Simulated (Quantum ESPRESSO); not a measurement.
# ZrO2 (Cubic zirconia) under biaxial strain, [111] free, part 2 of 4

How do the gap, the valleys and the masses of ZrO2 (Cubic zirconia) change in a film strained to its substrate, grown along [111]? The cell was relaxed beforehand at this level; its volume lies 2.5 % over that of the starting entry.

Quantum ESPRESSO 7.5; DFT PBE, scalar-relativistic, plane waves, SSSP efficiency pseudopotentials.

So far, gap (eV): step 4 (band edges, strain +0 %) 3.32; step 6 (strain -0.005) 3.33.

The database entry behind the starting cell differs from later determinations by our own check (about 0.5 % short), so it need not match the best structure at ambient conditions.

## (8) Band edges, strain +0.5 %

Input file bands.in:

```
 &control
  verbosity = 'high'
    calculation='bands',
    prefix='x',
    outdir='./tmp',
    pseudo_dir='./pseudo',
 /
 &system
  nbnd = 21
    ibrav=0,
    nat=3,
    ntyp=2,
    ecutwfc=60.0,
    ecutrho=480.0,
    occupations='smearing',
    smearing='gaussian',
    degauss=0.001,
 /
 &electrons
  diago_full_acc = .true.
  diago_thr_init = 1.0d-9
    conv_thr=1.0d-10,
    mixing_beta=0.7,
    electron_maxstep=100,
 /
 ATOMIC_SPECIES
 Zr     91.2240  Zr.upf
 O      15.9990  O.upf
CELL_PARAMETERS angstrom
    -0.018945595    2.549534875    2.549534875
     2.549534875   -0.018945595    2.549534875
     2.549534875    2.549534875   -0.018945595
ATOMIC_POSITIONS crystal
 Zr     0.000000000   0.000000000   0.000000000
 O      0.250508036   0.250508036   0.250508036
 O      0.749491964   0.749491964   0.749491964
K_POINTS crystal
 212
   0.000000000  0.000000000  0.000000000 1
  -0.000024122  0.003246169  0.003246169 1
   0.003246169 -0.000024122  0.003246169 1
   0.003246169  0.003246169 -0.000024122 1
   0.002278331  0.002278331  0.004590776 1
  -0.002312445  0.002312445  0.000000000 1
   0.002278331  0.004590776  0.002278331 1
  -0.002312445  0.000000000  0.002312445 1
      [... 204 more points cut here ...]
```

Command:

```sh
> OMP_NUM_THREADS=1 mpirun -n 4 pw.x -nk 4 -in bands.in > bands.out
```

The log of the run:

```text
[banner, memory and clock lines left out]
Program PWSCF v.7.5

     file O.upf: wavefunction(s)  2P renormalized

     Atomic positions and unit cell read from directory:
     ./tmp/x.save/

     Message from routine setup:
     using ibrav=0 with symmetry is DISCOURAGED, use correct ibrav instead

     G-vector sticks info

     bravais-lattice index     =            0
     lattice parameter (alat)  =       6.8137  a.u.
     unit-cell volume          =     226.1640 (a.u.)^3
     number of atoms/cell      =            3
     number of atomic types    =            2
[...]
21.1377  21.2067  26.1446  26.1451  26.4576

          k = 0.0000 0.0046 0.0000 (  1807 PWs)   bands (ev):

[...]
21.1377  21.2067  26.1446  26.1451  26.4576

          k = 0.0000 0.0000 0.0046 (  1807 PWs)   bands (ev):

[...]
21.1377  21.2067  26.1446  26.1451  26.4576

     [... levels at further points cut ...]
          k = 0.7310-0.0239-0.0239 (  1762 PWs)   bands (ev):

   -36.1226 -14.6749 -14.1601 -14.1600  -4.7847  -4.1094   6.2006   8.8381
     8.8687  10.4946  10.5438  11.9592  15.7537  16.6435  17.7066  19.0922
    19.1622  24.8988  25.8666  27.8832  28.8254

     XML data file, pseudopotentials, collected wavefunctions
```

The job ended after 21 s (4 MPI ranks of Intel Xeon Platinum 8259CL at 2.50GHz (Skylake/Cascade Lake), shared host; peak memory 0.15 GiB; 84 s of CPU time).

Principal masses from central differences at 0.008 and 0.03 1/Å; none where several bands meet, where no mass tensor could be fitted or where the gap at the point is too small for a parabola; 0.04 and 0.08 1/Å away from Γ, extrapolated to zero step, since the plane-wave count jumps with k. Band extrema:

```
      band               point       k1       k2       k3  valleys in the zone  degeneracy  E - E_VBM (eV)  direct gap there (eV)  m1 (m_e)  m2 (m_e)  m3 (m_e)  DOS mass of one valley (m_e)  conductivity mass (m_e)  non-parabolicity (1/eV)
conduction                   Γ        0        0        0                    1           2           3.313                  3.831         -         -         -                             -                        -                        -
conduction         (0,0.5,0.5)        0      0.5      0.5                    3           1           3.741                  3.741      1.13      1.17      1.71                          1.31                     1.29                        -
conduction  (-0.25,-0.25,-0.5)  -0.2503  -0.2503  -0.4993                    6           1            3.78                  4.396      1.06      2.32       2.5                          1.83                     1.69                        -
   valence         (0,0.5,0.5)        0      0.5      0.5                    3           1               0                  3.741     0.277      3.17      3.26                          1.42                    0.709                        -
```

The gap is 3.313 eV, -10 meV against the first member of the series.

## (9) Cell, strain -1 %

The cell differs from the one that the last finished run ended in (a 3.606 → 3.633 Å, b 3.606 → 3.633 Å, c 3.606 → 3.633 Å, α 60.5 → 59.0°, β 60.5 → 59.0°, γ 60.5 → 59.0°).

Input file relax.in:

```
 &control
    calculation='relax',
    prefix='x',
    outdir='./tmp',
    pseudo_dir='./pseudo',
    tprnfor=.true.,
    tstress=.true.,
    forc_conv_thr=1.5d-04,
    etot_conv_thr=1.0d-06,
    nstep=40,
 /
 &system
    ibrav=0,
    nat=3,
    ntyp=2,
    ecutwfc=60.0,
    ecutrho=480.0,
    occupations='smearing',
    smearing='gaussian',
    degauss=0.001,
 /
 &electrons
    conv_thr=1.0d-10,
    mixing_beta=0.7,
    electron_maxstep=100,
 /
 &ions
 /
ATOMIC_SPECIES
 Zr     91.2240  Zr.upf
 O      15.9990  O.upf
CELL_PARAMETERS angstrom
     0.038286094    2.568431036    2.568431036
     2.568431036    0.038286094    2.568431036
     2.568431036    2.568431036    0.038286094
ATOMIC_POSITIONS crystal
 Zr     0.000000000   0.000000000   0.000000000
 O      0.250000000   0.250000000   0.250000000
 O      0.750000000   0.750000000   0.750000000
K_POINTS automatic
 6 6 6 0 0 0
```

Command:

```sh
> OMP_NUM_THREADS=1 mpirun -n 4 pw.x -nk 4 -in relax.in > relax.out
```

The log of the run:

```text
[banner, memory and clock lines left out]
Program PWSCF v.7.5

     file O.upf: wavefunction(s)  2P renormalized
     Message from routine setup:
     using ibrav=0 with symmetry is DISCOURAGED, use correct ibrav instead

     G-vector sticks info

     bravais-lattice index     =            0
     lattice parameter (alat)  =       6.8645  a.u.
     unit-cell volume          =     223.5683 (a.u.)^3
     number of atoms/cell      =            3
[...]
(criteria: energy <  1.0E-06 Ry, force <  1.5E-04 Ry/Bohr)

     End of BFGS Geometry Optimization

     Final energy             =    -182.9403401377 Ry

     File ./tmp/x.bfgs deleted, as requested
Begin final coordinates

ATOMIC_POSITIONS (crystal)
[...]
O                0.2490416061        0.2490416061        0.2490416061
O                0.7509583939        0.7509583939        0.7509583939
End final coordinates

     XML data file, charge density, pseudopotentials, collected wavefunctions
[key lines of the parts left out:]
!    total energy              =    -182.94034014 Ry
the Fermi energy is    14.3270 ev
convergence has been achieved in   2 iterations
```

Elapsed: 26 s, on 4 MPI ranks; peak memory 0.15 GiB; 1.7 min of CPU time.

Step by step:

| step | energy less that of the first step (eV) | largest force (eV/Å) |
| --- | --- | --- |
| 1 | 0.0000 | 0.1536 |
| 2 | -0.0008 | 0.0974 |
| 3 | -0.0013 | 0.0351 |
| 4 | -0.0013 | 0.0002 |
| 5 | -0.0013 | 0.0002 |

Final coordinates:

```
Zr O
1.0
     0.03829    2.56843    2.56843
     2.56843    0.03829    2.56843
     2.56843    2.56843    0.03829
Zr O
1 2
Direct
  0.00000 0.00000 0.00000
  0.24904 0.24904 0.24904
  0.75096 0.75096 0.75096
```

With a free strain of +1.25 %, built into this cell, the stress on the free axis is gone.

## (10) Band edges, strain -1 %

Input file bands.in:

```
 &control
  verbosity = 'high'
    calculation='bands',
    prefix='x',
    outdir='./tmp',
    pseudo_dir='./pseudo',
 /
 &system
  nbnd = 21
    ibrav=0,
    nat=3,
    ntyp=2,
    ecutwfc=60.0,
    ecutrho=480.0,
    occupations='smearing',
    smearing='gaussian',
    degauss=0.001,
 /
 &electrons
  diago_full_acc = .true.
  diago_thr_init = 1.0d-9
    conv_thr=1.0d-10,
    mixing_beta=0.7,
    electron_maxstep=100,
 /
 ATOMIC_SPECIES
 Zr     91.2240  Zr.upf
 O      15.9990  O.upf
CELL_PARAMETERS angstrom
     0.038286094    2.568431036    2.568431036
     2.568431036    0.038286094    2.568431036
     2.568431036    2.568431036    0.038286094
ATOMIC_POSITIONS crystal
 Zr     0.000000000   0.000000000   0.000000000
 O      0.249041606   0.249041606   0.249041606
 O      0.750958394   0.750958394   0.750958394
K_POINTS crystal
 212
   0.000000000  0.000000000  0.000000000 1
   0.000048747  0.003270228  0.003270228 1
   0.003270228  0.000048747  0.003270228 1
   0.003270228  0.003270228  0.000048747 1
   0.002346870  0.002346870  0.004624801 1
  -0.002277931  0.002277931  0.000000000 1
   0.002346870  0.004624801  0.002346870 1
  -0.002277931  0.000000000  0.002277931 1
      [... 204 more points cut here ...]
```

Command:

```sh
> OMP_NUM_THREADS=1 mpirun -n 4 pw.x -nk 4 -in bands.in > bands.out
```

The log of the run:

```text
[banner, memory and clock lines left out]
Program PWSCF v.7.5

     file O.upf: wavefunction(s)  2P renormalized

     Atomic positions and unit cell read from directory:
     ./tmp/x.save/

     Message from routine setup:
     using ibrav=0 with symmetry is DISCOURAGED, use correct ibrav instead

     G-vector sticks info

     bravais-lattice index     =            0
     lattice parameter (alat)  =       6.8645  a.u.
     unit-cell volume          =     223.5683 (a.u.)^3
     number of atoms/cell      =            3
     number of atomic types    =            2
[...]
21.5281  21.5282  26.1207  26.7384  26.7389

          k =-0.0000 0.0046-0.0000 (  1783 PWs)   bands (ev):

[...]
21.5281  21.5282  26.1207  26.7384  26.7389

          k =-0.0000-0.0000 0.0046 (  1783 PWs)   bands (ev):

[...]
21.5281  21.5282  26.1207  26.7384  26.7389

     [... levels at further points cut ...]
          k = 0.7392-0.0320-0.0320 (  1742 PWs)   bands (ev):

   -35.8764 -14.4722 -13.9353 -13.9198  -4.6403  -3.9133   6.3213   8.9667
     9.0749  10.6002  10.7778  12.1464  15.9818  16.8961  17.9705  19.3245
    19.5279  25.2299  26.1138  28.2748  29.1408

     XML data file, pseudopotentials, collected wavefunctions
```

The job ended after 20 s (4 MPI ranks; peak memory 0.15 GiB; 80 s of CPU time).

Principal masses from central differences at 0.008 and 0.03 1/Å; none where several bands meet, where no mass tensor could be fitted or where the gap at the point is too small for a parabola; 0.04 and 0.08 1/Å away from Γ, extrapolated to zero step, since the plane-wave count jumps with k. Band extrema:

```
      band                point       k1       k2       k3  valleys in the zone  degeneracy  E - E_VBM (eV)  direct gap there (eV)  m1 (m_e)  m2 (m_e)  m3 (m_e)  DOS mass of one valley (m_e)  conductivity mass (m_e)  non-parabolicity (1/eV)
conduction                    Γ        0        0        0                    1           2           3.347                  3.844         -         -         -                             -                        -                        -
conduction          (0,0.5,0.5)        0      0.5      0.5                    3           1           3.784                  3.784      1.11      1.18      1.68                           1.3                     1.28                        -
conduction  (-0.24,-0.24,-0.48)  -0.2392  -0.2392  -0.4773                    6           1           3.743                  4.294      1.02      2.31      2.59                          1.83                     1.67                        -
   valence          (0,0.5,0.5)        0      0.5      0.5                    3           1               0                  3.784     0.277      3.05      3.32                          1.41                    0.707                        -
```

The gap is 3.347 eV, +24 meV against the first member of the series.

## (11) Cell, strain +1 %

The cell differs from the one that the last finished run ended in (a 3.633 → 3.597 Å, b 3.633 → 3.597 Å, c 3.633 → 3.597 Å, α 59.0 → 61.0°, β 59.0 → 61.0°, γ 59.0 → 61.0°).

relax.in: that of step 9 with these lines changed.

```diff
@@ -32,5 +32,5 @@
 CELL_PARAMETERS angstrom
-     0.038286094    2.568431036    2.568431036
-     2.568431036    0.038286094    2.568431036
-     2.568431036    2.568431036    0.038286094
+    -0.037597682    2.543661299    2.543661299
+     2.543661299   -0.037597682    2.543661299
+     2.543661299    2.543661299   -0.037597682
 ATOMIC_POSITIONS crystal
```

Command:

```sh
> OMP_NUM_THREADS=1 mpirun -n 4 pw.x -nk 4 -in relax.in > relax.out
```

The log of the run:

```text
[banner, memory and clock lines left out]
Program PWSCF v.7.5

     file O.upf: wavefunction(s)  2P renormalized
     Message from routine setup:
     using ibrav=0 with symmetry is DISCOURAGED, use correct ibrav instead

     G-vector sticks info

     bravais-lattice index     =            0
     lattice parameter (alat)  =       6.7982  a.u.
     unit-cell volume          =     227.0531 (a.u.)^3
     number of atoms/cell      =            3
[...]
(criteria: energy <  1.0E-06 Ry, force <  1.5E-04 Ry/Bohr)

     End of BFGS Geometry Optimization

     Final energy             =    -182.9404447697 Ry

     File ./tmp/x.bfgs deleted, as requested
Begin final coordinates

ATOMIC_POSITIONS (crystal)
[...]
O                0.2510289286        0.2510289286        0.2510289286
O                0.7489710714        0.7489710714        0.7489710714
End final coordinates

     XML data file, charge density, pseudopotentials, collected wavefunctions
[key lines of the parts left out:]
!    total energy              =    -182.94044477 Ry
the Fermi energy is    13.9456 ev
convergence has been achieved in   2 iterations
```

It took 26 s on 4 MPI ranks; peak memory 0.16 GiB; 1.8 min of CPU time.

With a free strain of -1.21 %, built into this cell, the stress on the free axis is gone.

## (12) Band edges, strain +1 %

Input file bands.in:

```
 &control
  verbosity = 'high'
    calculation='bands',
    prefix='x',
    outdir='./tmp',
    pseudo_dir='./pseudo',
 /
 &system
  nbnd = 21
    ibrav=0,
    nat=3,
    ntyp=2,
    ecutwfc=60.0,
    ecutrho=480.0,
    occupations='smearing',
    smearing='gaussian',
    degauss=0.001,
 /
 &electrons
  diago_full_acc = .true.
  diago_thr_init = 1.0d-9
    conv_thr=1.0d-10,
    mixing_beta=0.7,
    electron_maxstep=100,
 /
 ATOMIC_SPECIES
 Zr     91.2240  Zr.upf
 O      15.9990  O.upf
CELL_PARAMETERS angstrom
    -0.037597682    2.543661299    2.543661299
     2.543661299   -0.037597682    2.543661299
     2.543661299    2.543661299   -0.037597682
ATOMIC_POSITIONS crystal
 Zr     0.000000000   0.000000000   0.000000000
 O      0.251028929   0.251028929   0.251028929
 O      0.748971071   0.748971071   0.748971071
K_POINTS crystal
 212
   0.000000000  0.000000000  0.000000000 1
  -0.000047871  0.003238690  0.003238690 1
   0.003238690 -0.000047871  0.003238690 1
   0.003238690  0.003238690 -0.000047871 1
   0.002256250  0.002256250  0.004580200 1
  -0.002323950  0.002323950  0.000000000 1
   0.002256250  0.004580200  0.002256250 1
  -0.002323950  0.000000000  0.002323950 1
      [... 204 more points cut here ...]
```

Command:

```sh
> OMP_NUM_THREADS=1 mpirun -n 4 pw.x -nk 4 -in bands.in > bands.out
```

The log of the run:

```text
[banner, memory and clock lines left out]
Program PWSCF v.7.5

     file O.upf: wavefunction(s)  2P renormalized

     Atomic positions and unit cell read from directory:
     ./tmp/x.save/

     Message from routine setup:
     using ibrav=0 with symmetry is DISCOURAGED, use correct ibrav instead

     G-vector sticks info

     bravais-lattice index     =            0
     lattice parameter (alat)  =       6.7982  a.u.
     unit-cell volume          =     227.0531 (a.u.)^3
     number of atoms/cell      =            3
     number of atomic types    =            2
[...]
21.0011  21.1388  25.9491  25.9496  26.5743

          k =-0.0000 0.0046-0.0000 (  1807 PWs)   bands (ev):

[...]
21.0011  21.1388  25.9491  25.9496  26.5743

          k =-0.0000-0.0000 0.0046 (  1807 PWs)   bands (ev):

[...]
21.0011  21.1388  25.9491  25.9496  26.5743

     [... levels at further points cut ...]
          k = 0.7285-0.0213-0.0213 (  1764 PWs)   bands (ev):

   -36.2056 -14.7459 -14.2412 -14.2354  -4.8357  -4.1752   6.1597   8.7589
     8.8364  10.3995  10.5191  11.8938  15.6769  16.5625  17.5970  18.9491
    19.1240  24.7789  25.7726  27.7488  28.6636

     XML data file, pseudopotentials, collected wavefunctions
```

Run time: 21 s. Hardware: 4 MPI ranks; peak memory 0.16 GiB; 84 s of CPU time.

Principal masses from central differences at 0.008 and 0.03 1/Å; none where several bands meet, where no mass tensor could be fitted or where the gap at the point is too small for a parabola; 0.04 and 0.08 1/Å away from Γ, extrapolated to zero step, since the plane-wave count jumps with k. Band extrema:

```csv
band,point,k1,k2,k3,valleys in the zone,degeneracy,E - E_VBM (eV),direct gap there (eV),m1 (m_e),m2 (m_e),m3 (m_e),DOS mass of one valley (m_e),conductivity mass (m_e),non-parabolicity (1/eV)
conduction,Γ,0,0,0,1,2,3.304,3.813,-,-,-,-,-,-
conduction,"(0,0.5,0.5)",0,0.5,0.5,3,1,3.729,3.729,1.11,1.21,1.73,1.32,1.3,-
conduction,"(-0.25,-0.25,0.5)",-0.2537,-0.2537,0.496,6,1,3.796,4.433,1.08,2.32,2.54,1.85,1.71,-
valence,"(0,0.5,0.5)",0,0.5,0.5,3,1,0,3.729,0.277,3.12,3.32,1.42,0.709,-
```

The gap is 3.304 eV, -19 meV against the first member of the series.

## (13) Cell, strain -1.5 %

The cell differs from the one that the last finished run ended in (a 3.597 → 3.642 Å, b 3.597 → 3.642 Å, c 3.597 → 3.642 Å, α 61.0 → 58.5°, β 61.0 → 58.5°, γ 61.0 → 58.5°).

relax.in: that of step 11 with these lines changed.

```diff
@@ -32,5 +32,5 @@
 CELL_PARAMETERS angstrom
-    -0.037597682    2.543661299    2.543661299
-     2.543661299   -0.037597682    2.543661299
-     2.543661299    2.543661299   -0.037597682
+     0.057864069    2.575230500    2.575230500
+     2.575230500    0.057864069    2.575230500
+     2.575230500    2.575230500    0.057864069
 ATOMIC_POSITIONS crystal
```

Command:

```sh
> OMP_NUM_THREADS=1 mpirun -n 4 pw.x -nk 4 -in relax.in > relax.out
```

The log of the run:

```text
[banner, memory and clock lines left out]
Program PWSCF v.7.5

     file O.upf: wavefunction(s)  2P renormalized
     Message from routine setup:
     using ibrav=0 with symmetry is DISCOURAGED, use correct ibrav instead

     G-vector sticks info

     bravais-lattice index     =            0
     lattice parameter (alat)  =       6.8831  a.u.
     unit-cell volume          =     222.7345 (a.u.)^3
     number of atoms/cell      =            3
[...]
(criteria: energy <  1.0E-06 Ry, force <  1.5E-04 Ry/Bohr)

     End of BFGS Geometry Optimization

     Final energy             =    -182.9397700967 Ry

     File ./tmp/x.bfgs deleted, as requested
Begin final coordinates

ATOMIC_POSITIONS (crystal)
[...]
O                0.2485885458        0.2485885458        0.2485885458
O                0.7514114542        0.7514114542        0.7514114542
End final coordinates

     XML data file, charge density, pseudopotentials, collected wavefunctions
[key lines of the parts left out:]
!    total energy              =    -182.93977010 Ry
the Fermi energy is    14.3832 ev
convergence has been achieved in   3 iterations
```

Wall time 26 s (4 MPI ranks); peak memory 0.16 GiB; 1.7 min of CPU time.

With a free strain of +1.90 %, built into this cell, the stress on the free axis is gone.

[end of part 2 of 4]

[Launcher and loader lines and one remark on files are left out of these logs.]

[Logs are printed without paths, hosts, clocks, repeated set-up lines and the standing remarks that a program may print on its own settings, such as how far it seeks lower states.]

[Hosts, paths, dates, database ids (printed as entryN), source tags and the programs' standing remarks are cut or masked in the printed files.]
